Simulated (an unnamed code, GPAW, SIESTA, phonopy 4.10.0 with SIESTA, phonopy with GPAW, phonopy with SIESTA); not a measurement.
# BN (F-43m): frozen phonons in the unit cell, part 2 of 2

Aim: the zone-centre modes of BN (F-43m) from the forces on displaced atoms, in more than one program.

GPAW 26.7.0; DFT LDA, scalar-relativistic, plane waves, GPAW PAW setups (first level; the others are named where they enter).

So far. Step 5 (Force constants by phonopy, GPAW LDA (own cell)): The lowest optical mode at Γ lies at 1071 cm⁻¹. Step 7 (Forces on displaced atoms, SIESTA LDA DZP (own cell)): The largest force component is 0.38 eV/Å.

## 8. From forces to phonons, SIESTA LDA DZP (own cell)

Level of this step: DFT LDA, numerical atomic orbitals (DZP), PseudoDojo norm-conserving pseudopotentials converted to PSML (phonopy 4.10.0 with SIESTA).

phonons.py

```python
import numpy as np
import phonopy

ph = phonopy.load('phonopy_disp.yaml', produce_fc=False, is_nac=False)
f = np.load('forces.npy')
ph.forces = f - f.mean(axis=1, keepdims=True)
ph.produce_force_constants()
ph.symmetrize_force_constants()
ph.run_qpoints([[0, 0, 0]])
print('THz', np.round(ph.qpoints.frequencies[0], 3))
ph.set_irreps([0, 0, 0], degeneracy_tolerance=0.05)
ph.show_irreps()
```

On the command line:

```sh
$ python phonons.py
```

Output:

```text
THz [-0.    -0.    -0.    32.912 32.912 32.912]

-------------------------------
  Irreducible representations
-------------------------------
q-point: [0. 0. 0.]
Point group: -43m
Point group at q-point: -43m

Original rotation matrices:

     1         2         3         4         5         6
 --------  --------  --------  --------  --------  --------
  1  0  0   0  1  0   0  0  1  -1 -1 -1  -1 -1 -1   1  0  0
  0  1  0   0  0  1  -1 -1 -1   1  0  0   0  0  1  -1 -1 -1
  0  0  1  -1 -1 -1   1  0  0   0  1  0   0  1  0   0  0  1

     7         8         9        10        11        12
 --------  --------  --------  --------  --------  --------
  0  1  0   0  0  1  -1 -1 -1   1  0  0   0  1  0   0  0  1
  1  0  0   0  1  0   1  0  0   0  1  0   0  0  1  -1 -1 -1
 -1 -1 -1   1  0  0   0  0  1  -1 -1 -1   1  0  0   0  1  0

    13        14        15        16        17        18
 --------  --------  --------  --------  --------  --------
  1  0  0   0  1  0   0  0  1  -1 -1 -1   0  1  0   0  0  1
 -1 -1 -1   1  0  0   0  1  0   0  0  1  -1 -1 -1   1  0  0
  0  1  0   0  0  1  -1 -1 -1   1  0  0   0  0  1  -1 -1 -1

    19        20        21        22        23        24
 --------  --------  --------  --------  --------  --------
 -1 -1 -1   1  0  0   0  0  1  -1 -1 -1   1  0  0   0  1  0
  0  1  0   0  0  1   1  0  0   0  1  0   0  0  1  -1 -1 -1
  1  0  0   0  1  0   0  1  0   0  0  1  -1 -1 -1   1  0  0

Transformation matrix:

 0.000  0.500  0.500
-0.500 -0.500  0.000
 0.500  0.000  0.500

Rotation matrices after transformation matrix:

     E        S4        C2        S4        C2        sgd
 --------  --------  --------  --------  --------  --------
  1  0  0   0  1  0  -1  0  0   0 -1  0   1  0  0   0  1  0
  0  1  0  -1  0  0   0 -1  0   1  0  0   0 -1  0   1  0  0
  0  0  1   0  0 -1   0  0  1   0  0 -1   0  0 -1   0  0  1

    C2        sgd       C3        sgd       C3        S4
 --------  --------  --------  --------  --------  --------
 -1  0  0   0 -1  0   0  0  1   0  0 -1   0  0  1   0  0 -1
  0  1  0  -1  0  0   1  0  0   0  1  0  -1  0  0   0 -1  0
  0  0 -1   0  0  1   0  1  0  -1  0  0   0 -1  0   1  0  0

    C3        sgd       C3        S4        C3        S4
 --------  --------  --------  --------  --------  --------
  0  0 -1   0  0  1   0  0 -1   0  0  1   0  1  0  -1  0  0
  1  0  0   0  1  0  -1  0  0   0 -1  0   0  0  1   0  0 -1
  0 -1  0   1  0  0   0  1  0  -1  0  0   1  0  0   0  1  0

    C3        sgd       C3        sgd       C3        S4
 --------  --------  --------  --------  --------  --------
  0 -1  0   1  0  0   0 -1  0   1  0  0   0  1  0  -1  0  0
  0  0  1   0  0 -1   0  0 -1   0  0  1   0  0 -1   0  0  1
 -1  0  0   0 -1  0   1  0  0   0  1  0  -1  0  0   0 -1  0

Character table:

  1 (  -0.000): T2
    ( 3,   0.0) ( 1, 180.0) ( 1, 180.0) ( 1, 180.0) ( 1, 180.0) ( 1,   0.0)
    ( 1, 180.0) ( 1,   0.0) ( 0,   0.0) ( 1,   0.0) ( 0,   0.0) ( 1, 180.0)
    ( 0,   0.0) ( 1,   0.0) ( 0,   0.0) ( 1, 180.0) ( 0,   0.0) ( 1, 180.0)
    ( 0,   0.0) ( 1,   0.0) ( 0,   0.0) ( 1,   0.0) ( 0,   0.0) ( 1, 180.0)

  4 (  32.912): T2
    ( 3,   0.0) ( 1, 180.0) ( 1, 180.0) ( 1, 180.0) ( 1, 180.0) ( 1,   0.0)
    ( 1, 180.0) ( 1,   0.0) ( 0,   0.0) ( 1,   0.0) ( 0,   0.0) ( 1, 180.0)
    ( 0,   0.0) ( 1,   0.0) ( 0,   0.0) ( 1, 180.0) ( 0,   0.0) ( 1, 180.0)
    ( 0,   0.0) ( 1,   0.0) ( 0,   0.0) ( 1,   0.0) ( 0,   0.0) ( 1, 180.0)
```

Worked out from the results:

```yaml
highest_optical_zone_centre_mode_no_lo_to_term: 1098 cm⁻¹
lowest_optical_zone_centre_mode: 1098 cm⁻¹
```

No LO-TO term; unit eigenvectors of the mass-weighted matrix. Modes at Γ, with each element's share of the kinetic energy:

| mode | frequency (cm⁻¹) | symmetry | B % | N % |
| --- | --- | --- | --- | --- |
| 1 | 0.0 | T2 | 44 | 56 |
| 2 | 0.0 | T2 | 44 | 56 |
| 3 | 0.0 | T2 | 44 | 56 |
| 4 | 1097.8 | T2 | 56 | 44 |
| 5 | 1097.8 | T2 | 56 | 44 |
| 6 | 1097.8 | T2 | 56 | 44 |

The highest optical mode goes from 1071 cm⁻¹ in the first level to 1098 cm⁻¹, in a cell 0.7 % larger.

## 9. Side by side: GPAW LDA 600 (own cell) and SIESTA LDA DZP (own cell)

Both runs label their modes, so like is set beside like.

Numbers from this step:

* root-mean-square difference: 26.4 cm⁻¹
* largest difference: 26.4 cm⁻¹

Optical modes, paired by symmetry label. Frequencies side by side, by row:

| q (reciprocal lattice) | mode | GPAW LDA 600 (own cell) (cm⁻¹) | SIESTA LDA DZP (own cell) (cm⁻¹) |
| --- | --- | --- | --- |
| 0 0 0 | 4 | 1071 | 1098 |
| 0 0 0 | 5 | 1071 | 1098 |
| 0 0 0 | 6 | 1071 | 1098 |

The largest difference on the solved modes is 26.4 cm⁻¹, 2.5 % of the first level's highest frequency, on a mode that goes from 1071 to 1098 cm⁻¹.

## 10. The ladder

Results are set side by side.

Optical modes at the zone centre, no LO-TO term. Levels:

| level | volume (Å³/atom) | highest (cm⁻¹) | median (cm⁻¹) | lowest optical (cm⁻¹) | imaginary modes |
| --- | --- | --- | --- | --- | --- |
| GPAW LDA 600 (own cell) | 5.73 | 1071 | 1071 | 1071 | 0 |
| SIESTA LDA DZP (own cell) | 5.772 | 1098 | 1098 | 1098 | 0 |

The highest mode spans 1071.4 to 1097.8 cm⁻¹ over the rows.

## 11. What came out

- space group after relaxation: F-43m
- highest and lowest optical mode, GPAW LDA 600 (own cell): 1071 and 1071 cm⁻¹
- highest and lowest optical mode, SIESTA LDA DZP (own cell): 1098 and 1098 cm⁻¹
- highest optical zone-centre mode (no LO-TO term) (first level): 1071 cm⁻¹

In words: With GPAW LDA the optical modes of BN at the zone centre lie at 1071 cm⁻¹, so it is stable at Γ. Without the LO-TO term the highest polar mode is the transverse one. Each in its own relaxed cell, SIESTA LDA DZP misses GPAW LDA 600 by 2.5 % of its highest frequency (root mean square). No row of the table has an imaginary mode at the zone centre; other wavevectors were not solved. No LO-TO term was added to the displaced-cell results, so polar modes near Γ lack their splitting. These are harmonic frequencies at zero temperature: anharmonic shifts and linewidths and thermal expansion are left out. The structure comes from a database and need not be the phase that is stable at ambient conditions.

Wall times in the study that this comes from, which may hold more runs than are used here (LDA, BN, 2 atoms), on shared hosts:

| program | run | k-mesh | cutoff | basis | supercell | hardware | wall time |
| --- | --- | --- | --- | --- | --- | --- | --- |
| unnamed code | SCF | 8×8×8 | 420 eV | – | – | 4 threads of Intel Xeon 6975P-C (Granite Rapids) | 0.15 s |

[Host names and launcher messages were left out of these logs when they were recorded.]

[Logs are printed without paths, hosts, clocks, repeated set-up lines and the standing remarks that a program may print on its own settings, such as how far it seeks lower states.]

[Hosts, paths, dates, database ids (printed as entryN), source tags and the programs' standing remarks are cut or masked in the printed files.]
